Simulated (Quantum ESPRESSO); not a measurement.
# The valence band of BaZrO3 as photoemission sees it, part 10 of 18

Aim: the valence spectrum of BaZrO3 from He I to hard X-rays, and which orbitals make each feature.

Quantum ESPRESSO 7.5; DFT, PBE, plane waves, ultrasoft GBRV pseudopotentials, scalar-relativistic (the session's first sound run).

So far. Step 6 (With spin–orbit coupling: self-consistent run): The run ends at a pressure of 4.29 GPa. Step 10 (With PBEsol: self-consistent run): At this level the gap is 3.15 eV on the k-mesh of the self-consistent run, which can miss the band edges.

### 11. With PBEsol: levels for the DOS

Level of this step: DFT, PBEsol, plane waves, ultrasoft GBRV pseudopotentials, scalar-relativistic (Quantum ESPRESSO).

The levels for the density of states are solved on the fixed potential, without another SCF cycle.

nscf.in reads:

```
&control
  calculation = 'nscf'
  prefix = 'pes'
  outdir = './tmp'
  pseudo_dir = './pp'
  verbosity = 'high'
/
&system
  ibrav = 0
  nat = 5
  ntyp = 3
  ecutwfc = 40.0
  ecutrho = 200.0
  occupations = 'smearing'
  nbnd = 34
  smearing = 'fd'
  degauss = 0.00147
/
&electrons
  conv_thr = 3e-08
  mixing_beta = 0.5
  electron_maxstep = 120
  diago_full_acc = .true.
/
ATOMIC_SPECIES
Ba 137.3270 ba_pbesol_v1.uspp.F.UPF
Zr 91.2240 zr_pbesol_v1.uspp.F.UPF
O 15.9990 o_pbesol_v1.2.uspp.F.UPF
CELL_PARAMETERS angstrom
 4.191340000 0.000000000 0.000000000
 0.000000000 4.191340000 0.000000000
 0.000000000 0.000000000 4.191340000
ATOMIC_POSITIONS crystal
Ba 0.000000000 0.000000000 0.000000000
Zr 0.500000000 0.500000000 0.500000000
O 0.500000000 0.500000000 0.000000000
O 0.500000000 0.000000000 0.500000000
O 0.000000000 0.500000000 0.500000000
K_POINTS automatic
10 10 10 0 0 0
```

Run with:

```
> OMP_NUM_THREADS=1 mpirun -n 4 pw.x -nk 4 -in nscf.in > nscf.out
```

Output:

```text
[banner, memory and clock lines left out]
Program PWSCF v.7.5 starts

          URL

     Atomic positions and unit cell read from directory:
     ./tmp/pes.save/

     Message from routine setup:
     using ibrav=0 with symmetry is DISCOURAGED, use correct ibrav instead

     G-vector sticks info

     bravais-lattice index     =            0
     lattice parameter (alat)  =       7.9205  a.u.
     unit-cell volume          =     496.8843 (a.u.)^3
     number of atoms/cell      =            5
     number of atomic types    =            3
     number of electrons       =        40.00
     number of Kohn-Sham states=           34
     kinetic-energy cutoff     =      40.0000  Ry
     charge density cutoff     =     200.0000  Ry
     Exchange-correlation= SLA  PW   PSX  PSC
                           (   1   4  10   8   0   0   0)

     celldm(1)=   7.920485  celldm(2)=   0.000000  celldm(3)=   0.000000
     celldm(4)=   0.000000  celldm(5)=   0.000000  celldm(6)=   0.000000

     crystal axes: (cart. coord. in units of alat)
               a(1) = (   1.000000   0.000000   0.000000 )
               a(2) = (   0.000000   1.000000   0.000000 )
               a(3) = (   0.000000   0.000000   1.000000 )

     reciprocal axes: (cart. coord. in units 2 pi/alat)
               b(1) = (  1.000000  0.000000  0.000000 )
               b(2) = (  0.000000  1.000000  0.000000 )
               b(3) = (  0.000000  0.000000  1.000000 )

     PseudoPot. # 1 for Ba read from file:
     ./pp/ba_pbesol_v1.uspp.F.UPF
     Pseudo is Ultrasoft + core correction, Zval = 10.0
     Generated by new atomic code, or converted to UPF format
     Using radial grid of  907 points,  7 beta functions with:
                l(1) =   0
                l(2) =   0
                l(3) =   1
                l(4) =   1
                l(5) =   2
                l(6) =   2
                l(7) =   3
     Q(r) pseudized with  6 coefficients,  rinner =    1.700   1.700   1.700
                                                       1.700   1.700   1.700
                                                       1.700

     PseudoPot. # 2 for Zr read from file:
     ./pp/zr_pbesol_v1.uspp.F.UPF
     Pseudo is Ultrasoft + core correction, Zval = 12.0
     Generated by new atomic code, or converted to UPF format
     Using radial grid of  887 points,  6 beta functions with:
                l(1) =   0
                l(2) =   0
                l(3) =   1
                l(4) =   1
                l(5) =   2
                l(6) =   2
     Q(r) pseudized with  6 coefficients,  rinner =    1.200   1.200   1.200
                                                       1.200   1.200

     PseudoPot. # 3 for O  read from file:
     ./pp/o_pbesol_v1.2.uspp.F.UPF
     Pseudo is Ultrasoft + core correction, Zval =  6.0
     Generated by new atomic code, or converted to UPF format
     Using radial grid of  737 points,  5 beta functions with:
                l(1) =   0
                l(2) =   0
                l(3) =   1
                l(4) =   1
                l(5) =   2
     Q(r) pseudized with  8 coefficients,  rinner =    0.900   0.900   0.900
                                                       0.900   0.900

     atomic species   valence    mass     pseudopotential
     Ba               10.00   137.32700     Ba( 1.00)
     Zr               12.00    91.22400     Zr( 1.00)
     O                 6.00    15.99900     O ( 1.00)

     48 Sym. Ops., with inversion, found

                                    s                        frac. trans.

      isym =  1     identity

 cryst.   s( 1) = (     1          0          0      )
                  (     0          1          0      )
                  (     0          0          1      )

 cart.    s( 1) = (  1.0000000  0.0000000  0.0000000 )
                  (  0.0000000  1.0000000  0.0000000 )
                  (  0.0000000  0.0000000  1.0000000 )

      isym =  2     180 deg rotation - cart. axis [0,0,1]

 cryst.   s( 2) = (    -1          0          0      )
                  (     0         -1          0      )
                  (     0          0          1      )

 cart.    s( 2) = ( -1.0000000  0.0000000  0.0000000 )
                  (  0.0000000 -1.0000000  0.0000000 )
                  (  0.0000000  0.0000000  1.0000000 )

      isym =  3     180 deg rotation - cart. axis [0,1,0]

 cryst.   s( 3) = (    -1          0          0      )
                  (     0          1          0      )
                  (     0          0         -1      )

 cart.    s( 3) = ( -1.0000000  0.0000000  0.0000000 )
                  (  0.0000000  1.0000000  0.0000000 )
                  (  0.0000000  0.0000000 -1.0000000 )

      isym =  4     180 deg rotation - cart. axis [1,0,0]

 cryst.   s( 4) = (     1          0          0      )
                  (     0         -1          0      )
                  (     0          0         -1      )

 cart.    s( 4) = (  1.0000000  0.0000000  0.0000000 )
                  (  0.0000000 -1.0000000  0.0000000 )
                  (  0.0000000  0.0000000 -1.0000000 )

      isym =  5     180 deg rotation - cart. axis [1,1,0]

 cryst.   s( 5) = (     0          1          0      )
[...]
cart.    s( 5) = (  0.0000000  1.0000000  0.0000000 )
[...]
isym =  6     180 deg rotation - cart. axis [1,-1,0]

 cryst.   s( 6) = (     0         -1          0      )
[...]
cart.    s( 6) = (  0.0000000 -1.0000000  0.0000000 )
[...]
isym =  7      90 deg rotation - cart. axis [0,0,-1]

 cryst.   s( 7) = (     0         -1          0      )
[...]
cart.    s( 7) = (  0.0000000  1.0000000  0.0000000 )
[...]
isym =  8      90 deg rotation - cart. axis [0,0,1]

 cryst.   s( 8) = (     0          1          0      )
[...]
cart.    s( 8) = (  0.0000000 -1.0000000  0.0000000 )
[...]
isym =  9     180 deg rotation - cart. axis [1,0,1]

 cryst.   s( 9) = (     0          0          1      )
[...]
cart.    s( 9) = (  0.0000000  0.0000000  1.0000000 )
[...]
isym = 10     180 deg rotation - cart. axis [-1,0,1]

 cryst.   s(10) = (     0          0         -1      )
[...]
cart.    s(10) = (  0.0000000  0.0000000 -1.0000000 )
[...]
isym = 11      90 deg rotation - cart. axis [0,1,0]

 cryst.   s(11) = (     0          0         -1      )
[...]
cart.    s(11) = (  0.0000000  0.0000000  1.0000000 )
[...]
Computing kpt #:     6  of    14 on this pool

     Computing kpt #:     7  of    14 on this pool

     Computing kpt #:     8  of    14 on this pool

     Computing kpt #:     9  of    14 on this pool

     Computing kpt #:    10  of    14 on this pool

     Computing kpt #:    11  of    14 on this pool

     Computing kpt #:    12  of    14 on this pool

     Computing kpt #:    13  of    14 on this pool

     Computing kpt #:    14  of    14 on this pool

     ethr =  7.50E-11,  avg # of iterations = 47.6

     End of band structure calculation

          k = 0.0000 0.0000 0.0000 (  2103 PWs)   bands (ev):

   -37.0771 -15.3393 -15.2884 -15.2884 -15.2884  -6.4477  -6.1552  -6.1552
    -0.4800  -0.4800  -0.4800   8.3388   8.3388   8.3388   8.7780   8.7780
     8.7780   9.5826   9.5826   9.5826  12.9385  12.9385  12.9385  14.4175
    14.4175  15.5828  17.2852  17.2852  18.3660  18.3660  18.3660  20.3219
    20.6956  20.6956

     occupation numbers
     1.0000   1.0000   1.0000   1.0000   1.0000   1.0000   1.0000   1.0000
     1.0000   1.0000   1.0000   1.0000   1.0000   1.0000   1.0000   1.0000
     1.0000   1.0000   1.0000   1.0000   0.0000   0.0000   0.0000   0.0000
     0.0000   0.0000   0.0000   0.0000   0.0000   0.0000   0.0000   0.0000
     0.0000   0.0000

          k = 0.0000 0.0000 0.1000 (  2108 PWs)   bands (ev):

   -37.0768 -15.3988 -15.2877 -15.2877 -15.2473  -6.4402  -6.1528  -6.0950
    -0.4731  -0.4731  -0.4597   8.1809   8.3046   8.3046   8.6787   8.6787
     8.7016   9.2956   9.5447   9.5447  12.9705  13.1760  13.1760  14.5804
    14.5820  15.8094  17.2855  17.6134  18.2266  18.4073  18.4073  20.3949
    20.6221  20.7118

     occupation numbers
     1.0000   1.0000   1.0000   1.0000   1.0000   1.0000   1.0000   1.0000
     1.0000   1.0000   1.0000   1.0000   1.0000   1.0000   1.0000   1.0000
     1.0000   1.0000   1.0000   1.0000   0.0000   0.0000   0.0000   0.0000
     0.0000   0.0000   0.0000   0.0000   0.0000   0.0000   0.0000   0.0000
     0.0000   0.0000

          k = 0.0000 0.0000 0.2000 (  2120 PWs)   bands (ev):

[...]
20.5481  20.6800

     occupation numbers
[...]
0.0000   0.0000

          k = 0.0000 0.0000 0.3000 (  2112 PWs)   bands (ev):

[...]
20.4950  20.6908

     occupation numbers
[...]
0.0000   0.0000

          k = 0.0000 0.0000 0.4000 (  2124 PWs)   bands (ev):

[...]
20.4409  20.7563

     occupation numbers
[...]
0.0000   0.0000

          k = 0.0000 0.0000-0.5000 (  2104 PWs)   bands (ev):

[...]
20.7420  20.7420

     occupation numbers
[...]
0.0000   0.0000

          k = 0.0000 0.1000 0.1000 (  2109 PWs)   bands (ev):

[...]
20.6338  20.6389

     occupation numbers
[...]
0.0000   0.0000

          k = 0.0000 0.1000 0.2000 (  2117 PWs)   bands (ev):

[...]
occupation numbers
[...]
k = 0.0000 0.1000 0.3000 (  2107 PWs)   bands (ev):

[...]
occupation numbers
[...]
k = 0.0000 0.1000 0.4000 (  2111 PWs)   bands (ev):

[...]
occupation numbers
[...]
k = 0.0000 0.1000-0.5000 (  2110 PWs)   bands (ev):

[...]
occupation numbers
[...]
k = 0.0000 0.2000 0.2000 (  2111 PWs)   bands (ev):

[...]
occupation numbers
[...]
k = 0.0000 0.2000 0.3000 (  2121 PWs)   bands (ev):

[...]
occupation numbers
[...]
k = 0.0000 0.2000 0.4000 (  2113 PWs)   bands (ev):

[...]
occupation numbers
[...]
k = 0.0000 0.2000-0.5000 (  2122 PWs)   bands (ev):

[...]
occupation numbers
[...]
k = 0.0000 0.3000 0.3000 (  2121 PWs)   bands (ev):

[...]
occupation numbers
[...]
k = 0.0000 0.3000 0.4000 (  2125 PWs)   bands (ev):

[...]
k = 0.0000 0.3000-0.5000 (  2126 PWs)   bands (ev):

[...]
k = 0.0000 0.4000 0.4000 (  2116 PWs)   bands (ev):

[...]
k = 0.0000 0.4000-0.5000 (  2128 PWs)   bands (ev):

[...]
k = 0.0000-0.5000-0.5000 (  2160 PWs)   bands (ev):

[...]
k = 0.1000 0.1000 0.1000 (  2103 PWs)   bands (ev):

[...]
k = 0.1000 0.1000-0.5000 (  2130 PWs)   bands (ev):

[...]
k = 0.1000 0.2000-0.5000 (  2120 PWs)   bands (ev):

[...]
k = 0.1000 0.3000-0.5000 (  2132 PWs)   bands (ev):

[...]
k = 0.1000 0.4000-0.5000 (  2124 PWs)   bands (ev):

[...]
k = 0.1000-0.5000-0.5000 (  2124 PWs)   bands (ev):

[...]
k = 0.2000 0.2000 0.4000 (  2138 PWs)   bands (ev):

[...]
k = 0.2000 0.2000-0.5000 (  2130 PWs)   bands (ev):

[...]
k = 0.2000 0.3000 0.3000 (  2126 PWs)   bands (ev):

[...]
k = 0.2000 0.3000 0.4000 (  2127 PWs)   bands (ev):

[...]
k = 0.2000 0.3000-0.5000 (  2126 PWs)   bands (ev):

[...]
k = 0.2000 0.4000 0.4000 (  2132 PWs)   bands (ev):

[...]
k = 0.2000 0.4000-0.5000 (  2118 PWs)   bands (ev):

[...]
k = 0.2000-0.5000-0.5000 (  2132 PWs)   bands (ev):

[...]
k = 0.3000 0.3000 0.3000 (  2133 PWs)   bands (ev):

[...]
k = 0.3000 0.3000 0.4000 (  2134 PWs)   bands (ev):

[...]
k = 0.3000 0.3000-0.5000 (  2128 PWs)   bands (ev):

[...]
occupation numbers
[...]
k = 0.3000 0.4000 0.4000 (  2135 PWs)   bands (ev):

[...]
occupation numbers
[...]
k = 0.3000 0.4000-0.5000 (  2138 PWs)   bands (ev):

[...]
occupation numbers
[...]
k = 0.3000-0.5000-0.5000 (  2132 PWs)   bands (ev):

[...]
occupation numbers
[...]
k = 0.4000 0.4000 0.4000 (  2146 PWs)   bands (ev):

[...]
20.9095  20.9095

     occupation numbers
[...]
0.0000   0.0000

          k = 0.4000 0.4000-0.5000 (  2134 PWs)   bands (ev):

[...]
20.9240  20.9397

     occupation numbers
[...]
0.0000   0.0000

          k = 0.4000-0.5000-0.5000 (  2144 PWs)   bands (ev):

[...]
20.7211  20.9699

     occupation numbers
[...]
0.0000   0.0000

          k =-0.5000-0.5000-0.5000 (  2176 PWs)   bands (ev):

   -37.0685 -15.5198 -15.5198 -15.5198 -15.2051  -5.2044  -5.2044  -5.2044
    -0.9937  -0.9937  -0.9937   6.0512   6.0512   6.2617   7.2578   7.2578
     7.2578   9.7862   9.7862   9.7862  15.7752  15.7752  15.7752  16.7762
    16.7762  16.7762  19.0562  19.0562  20.0134  20.0134  20.0134  20.1947
    20.2873  20.9924

     occupation numbers
     1.0000   1.0000   1.0000   1.0000   1.0000   1.0000   1.0000   1.0000
     1.0000   1.0000   1.0000   1.0000   1.0000   1.0000   1.0000   1.0000
     1.0000   1.0000   1.0000   1.0000   0.0000   0.0000   0.0000   0.0000
     0.0000   0.0000   0.0000   0.0000   0.0000   0.0000   0.0000   0.0000
     0.0000   0.0000

     the Fermi energy is    10.2294 ev
     (compare with:    10.2298 eV, computed in scf)

     XML data file, pseudopotentials, collected wavefunctions

                                        0.00s GPU  (     709 calls)
```

The job ended after 12 s (4 MPI ranks of Intel Xeon at 2.80GHz (Skylake/Cascade Lake), shared host; 46 s of CPU time).

[end of part 10 of 18]

[Logs are printed without paths, hosts, clocks, repeated set-up lines and the standing remarks that a program may print on its own settings, such as how far it seeks lower states.]

[Hosts, paths, dates, database ids (printed as entryN), source tags and the programs' standing remarks are cut or masked in the printed files.]

[Maps of the electrostatic potential energy from the unnamed code leave out the sawtooth potential of an applied field or a dipole correction, so their vacuum need not be flat; work functions include it.]

[Peak lists hold at most the 14 tallest peaks of each spectrum; further lines can be left out.]
